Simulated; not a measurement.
**From HSE06 to G0W0: CaSnO3 (R-3)**

How far does one-shot GW move the HSE06 gap of CaSnO3 (R-3)?

Calculated with the unnamed code; HSE06, then G0W0 on it, plane waves, PAW.

**1. The starting structure**

Symmetry: R-3, No. 148, trigonal system. The conventional cell has a = 5.487 Å, b = 5.487 Å, c = 15.287 Å, α = 90.00°, β = 90.00°, γ = 120.00°. Nearest to Ca lie 6 O at 2.29 to 2.57 Å. Nearest to Sn lie 6 O at 2.01 to 2.06 Å. Nearest to O lie 2 Sn at 2.01 to 2.06 Å and 2 Ca at 2.29 to 2.57 Å. Farther neighbours and most contacts between anions are not listed.

The cell and positions come from the Crystallography Open Database and are kept as given unless a step says otherwise. The default PAW set here is soft_2. Its files were made with PBE.

**2. HSE06 levels on the mesh and at listed points**

HSE06 mixes in a quarter of exact exchange at short range.

This step: DFT, HSE06, plane waves, PAW.

Input file input.yaml:

```yaml
crystal:
  lattice:
    - [2.7435189152, 1.5839713842, 5.0955018022]
    - [-2.7435189152, 1.5839713842, 5.0955018022]
    - [0.0, -3.1679427685, 5.0955018022]
  atoms:
    - { symbol: Ca, position: [0.633, 0.633, 0.633] }
    - { symbol: Ca, position: [0.367, 0.367, 0.367] }
    - { symbol: Sn, position: [0.8447, 0.8447, 0.8447] }
    - { symbol: Sn, position: [0.1553, 0.1553, 0.1553] }
    - { symbol: O, position: [0.8, 0.04, 0.447] }
    - { symbol: O, position: [0.04, 0.447, 0.8] }
    - { symbol: O, position: [0.447, 0.8, 0.04] }
    - { symbol: O, position: [0.2, 0.96, 0.553] }
    - { symbol: O, position: [0.96, 0.553, 0.2] }
    - { symbol: O, position: [0.553, 0.2, 0.96] }
kpoints:
  mp_grid: { grid: [4, 4, 4] }
  band_path:
    path:
      - [0.0, 0.0, 0.0]
      - [-0.5, -0.5, -0.5]
      - [-0.5, -0.23108797, -0.76891203]
      - [-0.23108797, 0.23108797, -0.5]
      - [0.0, 0.0, -0.5]
      - [0.0, 0.36554398, -0.36554398]
      - [-0.36554398, 0.0, -0.63445602]
      - [-0.5, 0.0, -0.5]
      - [0.1666666667, 0.3333333333, -0.1666666667]
    npoints: 1
hamiltonian:
  xc: hse06
scf:
  occupations: { method: fixed }
  n_extra_bands: 7
output:
  eigenvalues: true
  write_density: true
  write_potential: true
  elf: true
  volumetric_format: npy
```

On the command line:

```
$ dft run input.yaml --threads 3 --pin off --max-ram 64512MiB --backend cuda --events-out ev --progress --plain --runs-dir out --devices 1 --max-vram 24GiB  # rebuilt from the run's record
```

Numbers of over 12 decimals in the logs are rounded to 6 here.

Log:

```text
scf.n_extra_bands = 7 over 42 filled bands (N_el = 84.0): the run solves 49 bands
GPUs: using 1 of 1 available (devices: 1).
Engine: dft, x86_64-unknown-linux-gnu
Pseudopotentials: kind: paw
Pseudopotential: Ca, paw, valence charge 10, recommended cutoff 420 eV (normal), Ca.paw
Pseudopotential: Sn, paw, valence charge 14, recommended cutoff 420 eV (normal), Sn.paw
Pseudopotential: O, paw, valence charge 6, recommended cutoff 420 eV (normal), O.paw
Functional definition: HSE06
  parameter a = 0.25
  parameter omega = 0.11/bohr
  exchange = pbe_x - a*pbe_x_sr(omega) + a*exact_x_sr(omega)
  correlation = pbe_c
davidson cushion auto → on  (no smearing: the cushion is to keep the highest requested band from converging to the state above it; pin scf.eigensolver.cushion to override)
device memory: the entry about to start is reckoned to put 3.4 GiB on a device that reports 72.6 GiB free (of which the cap on the GPU budget leaves the run 24.0 GiB)
GPU FFT provider: cuFFT
GPU libraries: cuBLAS 13.8.2, cuFFT 12.4.0, cuSOLVER 12.3.4
Crystal: 10 atoms, lattice volume = 132.860 Å³
Basis set: ecut = 420 eV, 2579 PW (Γ)
Bands: 49, of which v1, the nominal top of the filled ones, is band 42 counted from 1 (41 counted from 0)
Symmetry: 6 space group operations
Space group: R-3 (ITA 148), of the structure as read, at distance tolerance 5.1e-5 Å
k-points: 14 of 64
Non-local potential: Ca, projectors of the file, l = 0: 3, l = 1: 2, l = 2: 2
Non-local potential: Sn, projectors of the file, l = 0: 2, l = 1: 2, l = 2: 2, l = 3: 2
Non-local potential: O, projectors of the file, l = 0: 2, l = 1: 2, l = 2: 1
PAW form: soft (Blöchl's): semilocal exchange-correlation on the pseudo side does not see the compensation charge
PAW frozen core: Ca, regenerated for the run's functional, and the local potential with it (the file was generated under x = pbe(κ = 0.804, μ = 0.219515), c = pbe(β = 0.066725))
PAW frozen core: Sn, regenerated for the run's functional, and the local potential with it (the file was generated under x = pbe(κ = 0.804, μ = 0.219515), c = pbe(β = 0.066725))
PAW frozen core: O, regenerated for the run's functional, and the local potential with it (the file was generated under x = pbe(κ = 0.804, μ = 0.219515), c = pbe(β = 0.066725))
PAW one-centre angular grid: Ca, 110 points (default); XC on 64 Gauss nodes
PAW one-centre angular grid: Sn, 590 points (default); XC on 64 Gauss nodes
PAW one-centre angular grid: O, 110 points (default); XC on 96 Gauss nodes
Initial density: superposition of atomic densities (neutral atoms: chi_scale 0, normalization atom), corrected by the library's trained network
Initial wavefunctions: pseudopotential atomic-orbital guess
GPU buffer pool allocated for 91125 grid points (all kernels)
GPU transforms: local potential and band sums: pruned to the plane-wave sphere, on 45×45×45
Functional: x = pbe(κ = 0.804, μ = 0.219515), c = pbe(β = 0.066725), warm-up for x = pbe(κ = 0.804, μ = 0.219515) + 0.25 (exact − pbe) at short range (hse, ω = 0.207870 Å⁻¹), c = pbe(β = 0.066725); HSE06 as pw.x's `hse` composes it (authors' and Libxc's form: `xc: wpbeh`)
SCF iter   1: F=—  HF=-19093.724871 eV  |F-HF|=—  |Δ(HF+E_count)|=         —  Δρ=1.35e-3  dr2=1.23e-3  ethr=1.77e-3  ⟨swp⟩=10.5  Hψ=3813  notcnv=0
preconditioner: auto → none  [insulator: Δε(μ)=3.443 eV  Ē_g=17.577 eV  n_scr=34 (ndim 8)  ℏωp=28.8 eV  f_vac=0.048]
SCF iter   2: F=-19093.729520 eV  HF=-19093.729361 eV  |F-HF|=1.59e-4  |Δ(HF+E_count)|=   4.49e-3  Δρ=8.22e-4  dr2=5.03e-4  ethr=1.46e-6  ⟨swp⟩=5.5  Hψ=2913  notcnv=0  defer=1
SCF 1 stopped early in 2 iterations: F = -19093.729520 eV  dr2 = 5.03e-4
  greatest PAW one-centre occupation: 0.996 electrons in one spin orbital (limit 2), on the Sn atom at site 3 (counted from 0), in its partial waves of l = 2
device memory: the entry about to start is reckoned to put 4.0 GiB on a device that reports 74.3 GiB free (of which the cap on the GPU budget leaves the run 24.0 GiB)
GPU FFT provider: cuFFT
GPU libraries: cuBLAS 13.8.2, cuFFT 12.4.0, cuSOLVER 12.3.4
Initial density: handed on by an earlier stage of this run
Initial wavefunctions: those handed on with the density
GPU buffer pool allocated for 91125 grid points (all kernels)
GPU transforms: local potential and band sums: pruned to the plane-wave sphere, on 45×45×45
Functional: x = pbe(κ = 0.804, μ = 0.219515) + 0.25 (exact − pbe) at short range (hse, ω = 0.207870 Å⁻¹), c = pbe(β = 0.066725); HSE06 as pw.x's `hse` composes it (authors' and Libxc's form: `xc: wpbeh`)
Exchange kernel: α = 0.2500, screened, ω = 0.2079 Å⁻¹, Wigner–Seitz truncation, v(0) = 1046.2774 eV·Å³, q-mesh 4×4×4, nearest image of the exchange supercell L = 21.95 Å, pair-density grid 25×25×25, without the augmentation charges, whose exchange is taken in its separable form by FFT convolution over the k-point mesh (sized by the pseudopotential files, 32×32×40 at the most), smooth part of the exact exchange by density-matrix convolution in up to 4.12 GiB of GPU memory as planned if the GPU has room (build and FFT work areas not counted)
Frozen-core exchange: fock
SCF iter   1: F=—  HF=-19102.710983 eV  |F-HF|=—  |Δ(HF+E_count)|=         —  Δρ=8.93e-3  dr2=9.10e-2  ethr=5.99e-6  ⟨swp⟩=9.0  Hψ=3674  notcnv=0
preconditioner: auto → none  [insulator: Δε(μ)=5.048 eV  Ē_g=20.307 eV  n_scr=34 (ndim 8)  ℏωp=28.8 eV  f_vac=0.047]
SCF iter   2: F=—  HF=-19102.683370 eV  |F-HF|=—  |Δ(HF+E_count)|=   2.76e-2  Δρ=5.35e-3  dr2=1.68e-2  ethr=5.99e-6  ⟨swp⟩=5.0  Hψ=2645  notcnv=0
SCF iter   3: F=—  HF=-19102.720495 eV  |F-HF|=—  |Δ(HF+E_count)|=   3.71e-2  Δρ=2.68e-3  dr2=8.59e-3  ethr=5.99e-6  ⟨swp⟩=5.0  Hψ=2261  notcnv=0
iter 4 solved again at ethr=2.00e-7 eV; its pass at ethr=5.99e-6 eV (dr2=1.68e-4 eV) is discarded
SCF iter   4: F=—  HF=-19102.717765 eV  |F-HF|=—  |Δ(HF+E_count)|=   2.73e-3  Δρ=4.23e-4  dr2=3.11e-4  ethr=2.00e-7  ⟨swp⟩=3.1  Hψ=3480  notcnv=0
SCF iter   5: F=—  HF=-19102.718945 eV  |F-HF|=—  |Δ(HF+E_count)|=   1.18e-3  Δρ=5.20e-4  dr2=3.29e-4  ethr=2.00e-7  ⟨swp⟩=5.7  Hψ=2189  notcnv=0
SCF iter   6: F=-19102.718834 eV  HF=-19102.718846 eV  |F-HF|=1.23e-5  |Δ(HF+E_count)|=   9.90e-5  Δρ=1.06e-4  dr2=2.03e-5  ethr=2.00e-7  ⟨swp⟩=4.0  Hψ=2124  notcnv=0
SCF 2 stopped early in 6 iterations: F = -19102.718834 eV  dr2 = 2.03e-5
  greatest PAW one-centre occupation: 0.996 electrons in one spin orbital (limit 2), on the Ca atom at site 1 (counted from 0), in its partial waves of l = 0
hybrid outer 1: dexx = +4.518e-2 eV, tail = 2.16e-4 eV
GPU FFT provider: cuFFT
GPU libraries: cuBLAS 13.8.2, cuFFT 12.4.0, cuSOLVER 12.3.4
GPU buffer pool allocated for 91125 grid points (all kernels)
GPU transforms: local potential and band sums: pruned to the plane-wave sphere, on 45×45×45
Exchange kernel: α = 0.2500, screened, ω = 0.2079 Å⁻¹, Wigner–Seitz truncation, v(0) = 1046.2774 eV·Å³, q-mesh 4×4×4, nearest image of the exchange supercell L = 21.95 Å, pair-density grid 25×25×25, without the augmentation charges, whose exchange is taken in its separable form by FFT convolution over the k-point mesh (sized by the pseudopotential files, 32×32×40 at the most), smooth part of the exact exchange by density-matrix convolution in up to 4.12 GiB of GPU memory as planned if the GPU has room (build and FFT work areas not counted)
Frozen-core exchange: fock
SCF iter   1: F=—  HF=-19102.717596 eV  |F-HF|=—  |Δ(HF+E_count)|=         —  Δρ=7.43e-5  dr2=6.27e-6  ethr=1.29e-6  ⟨swp⟩=4.6  Hψ=1662  notcnv=0
preconditioner: auto → none  [insulator: Δε(μ)=5.038 eV  Ē_g=20.249 eV  n_scr=34 (ndim 8)  ℏωp=28.8 eV  f_vac=0.055]
iter 2 solved again at ethr=4.02e-10 eV; its pass at ethr=6.55e-9 eV (dr2=3.37e-7 eV) is discarded
SCF iter   2: F=—  HF=-19102.717599 eV  |F-HF|=—  |Δ(HF+E_count)|=   3.69e-6  Δρ=2.65e-5  dr2=6.46e-7  ethr=4.02e-10  ⟨swp⟩=2.0  Hψ=4042  notcnv=0
SCF iter   3: F=—  HF=-19102.717603 eV  |F-HF|=—  |Δ(HF+E_count)|=   3.95e-6  Δρ=9.88e-6  dr2=1.13e-7  ethr=4.02e-10  ⟨swp⟩=6.8  Hψ=2809  notcnv=0  defer=7
SCF iter   4: F=-19102.717603 eV  HF=-19102.717603 eV  |F-HF|=5.19e-9  |Δ(HF+E_count)|=   5.96e-8  Δρ=3.95e-6  dr2=1.18e-8  ethr=1.29e-10  ⟨swp⟩=4.0  Hψ=2200  notcnv=0
SCF 3 converged in 4 iterations: F = -19102.717603 eV  dr2 = 1.18e-8
hybrid outer 2: dexx = +3.547e-6 eV, tail = 1.15e-7 eV, Δε = 2.92e-3 eV (about 9.41e-5 eV left of the loop's levels)
device memory: the entry about to start is reckoned to put 1.3 GiB on a device that reports 61.9 GiB free (of which the cap on the GPU budget leaves the run 24.0 GiB)
NSCF: frozen V_eff on 9 k-points
hybrid SCF converged: 2 outer / 10 inner (+2 warm-up), last move |dexx| = 3.55e-6 eV, tail = 1.15e-7 eV
Stability not checked: this state was not tested for a lower state beside it, because the functional holds exact exchange (a hybrid, or Hartree-Fock), whose exchange loop this test does not read (fock_operator; see scf.lower_state_search)
Free energy (F): -19102.717603 eV
Frozen-core exchange: fock
Harris-Foulkes:  -19102.717603 eV  (|F-HF|=5.19e-9)
Internal energy: -19102.717603 eV  (E = F + TS)
E sigma→0 (E₀):  -19102.717603 eV
Fermi energy:    6.584071 eV
--- Per-component energies (eV) ---
  E_band       = -536.388343
  E_kinetic    = 2005.853025
  E_local      = -5359.791794  (includes V_loc(G=0)·N_el)
  E_nonlocal   = 348.909597
  E_hartree    = 2420.209039
  E_xc         = -1175.161502
  E_vxc        = -875.948936  (∫ρ·V_xc dr)
  E_exx        = -249.517289  (= α·E_x^exact, valence–valence)
  E_paw        = -11034.164200  (= ΣΔE_a)
  E_vpaw       = -996.807184  (= ΣTr[D̂ρ^β])
  E_aug_tail   = 0.014530  (compensation charges beyond the density's cutoff)
  E_ewald      = -6059.122345
  E_core_change = 0.053336  (= ΣΔE_core)
  E_smearing   = -0.000000  (= −TS)
  E_closure    = 0.000000  (closes the sum)
  Σ components = -19102.717603   (vs F -19102.717603, Δ=0.00e0)
--- Band table (eV; the first three rows and the last of 14) ---
  k-point 0: bands = [... 38 lower, 6.2279, 6.2379, 6.2915, 6.2915, 11.6223, 15.1801, 15.4512, 15.4512, ... 3 higher]
  k-point 1: bands = [... 38 lower, 6.2380, 6.2739, 6.3731, 6.5108, 12.6948, 14.8961, 15.1313, 15.2706, ... 3 higher]
  k-point 2: bands = [... 38 lower, 6.3185, 6.3497, 6.3691, 6.3711, 14.1140, 14.7260, 15.1608, 15.2088, ... 3 higher]
  k-point 13: bands = [... 38 lower, 6.3972, 6.3972, 6.3981, 6.3981, 13.1335, 14.8588, 15.6715, 15.6715, ... 3 higher]
```

Wall time 30 s (1 × NVIDIA H100 80GB HBM3 (shared by 3 runs) with 3 threads of AMD EPYC 7R13 (Zen 3), shared host); peak memory 1.6 GiB.

Reading the cycles: dr2 is the Hartree energy of the density residual (eV), the measure of convergence; HF is the Harris–Foulkes estimate of the energy, which meets the free energy F at convergence.

Numbers from this step:

| Quantity | Value |
| --- | --- |
| gap | 5.028 eV |
| valence top at | k = (0.167, 0.333, -0.167) |
| conduction bottom at | Γ |
| least direct gap | 5.331 eV |
| exact-exchange fraction | 0.25 |

Over mesh and listed points the gap is 5.028 eV, from k = (0.167, 0.333, -0.167) to k = Γ. The least direct gap found is 5.331 eV, at k = Γ. On the 4×4×4 mesh alone the same run gives 5.038 eV, so that mesh misses an edge of HSE06: 5.038 − 5.028 = +0.010 eV.

Electrostatic potential energy in the ac plane of the conventional cell at fractional y = 0.000, with atoms of Ca and Sn and O within 0.2 Å of it. With pseudopotentials it is smooth inside the atoms' cores, unlike the true potential.

Ten even steps from '0' (-38 eV) to '9' (14 eV), each cell a mean:
```
999999999999999
889844799999998
767622699999866
995888999998679
766899999867767
789999999401688
899999999756898
458999999999864
005899999998720
137863379999852
889951159999988
999998899999999
999999997679999
678999982028987
026899997568730
016899999999730
678999999999876
899534899999999
678312799999987
976889999999768
985899999877679
667999998213876
999999999768999
999999999999999
```
Columns run along a (5.5 Å; values clipped at the 3rd and 97th percentile), rows up along c (15.3 Å), edges of the conventional cell, whose origin can differ from the input's. Atoms in or near the plane, at fractional coordinates: Ca at (0.00, 0.37), Ca at (0.00, 0.63), Sn at (0.00, 0.16), Sn at (0.00, 0.84), O at (0.32, 0.24), O at (0.39, 0.57), O at (0.68, 0.76), O at (0.61, 0.43).

ELF in the ac plane of the conventional cell at fractional y = 0.000, with atoms of Ca and Sn and O within 0.2 Å of it. It is the smooth field of the valence electrons, not physical close to the nuclei.

Ten even steps from '0' (0.01) to '9' (0.84), each cell a mean:
```
001466410000000
115899961000001
114888972000111
002367520121110
111100014788521
111000038978841
000000016899730
762000001343147
996146642000499
983498896200279
312797796100002
001467632111000
000000147887300
530000488689414
996000389996279
997100023541399
532466300000025
026989840000000
126978951000111
012576411111110
012110026887310
211100059979721
000000037998620
000000001343100
```
Columns run along a (5.5 Å), rows up along c (15.3 Å), edges of the conventional cell, whose origin can differ from the input's. Atoms in or near the plane, at fractional coordinates: Ca at (0.00, 0.37), Ca at (0.00, 0.63), Sn at (0.00, 0.16), Sn at (0.00, 0.84), O at (0.32, 0.24), O at (0.39, 0.57), O at (0.68, 0.76), O at (0.61, 0.43).

(Continued in part 2 of 2.)

[Paths, hosts, dates, memory and timing lines, banners, echoed tables and standing remarks are left out of the program output.]

[Logs are printed without paths, hosts, clocks, repeated set-up lines and the standing remarks that a program may print on its own settings, such as how far it seeks lower states.]

[Runs of the session that timed out or met a known fault of the program may be left out.]

[Cells called generated may have been cut or substituted from an entry of the Crystallography Open Database or the Materials Project.]

[Hosts, paths, dates, database ids (printed as entryN), source tags and the programs' standing remarks are cut or masked in the printed files.]

[Where an RPA ε∞ is given, it is that of the G0W0 mesh and is not shown converged in it. Names of k-points follow the symmetry that the program found, which can be lower than the space group named. Band edges on a path are those of the sampled points; other points can move an edge, and change direct to indirect where valleys lie close.]

[Hybrid gaps are those of their k-mesh and are not shown converged in it.]
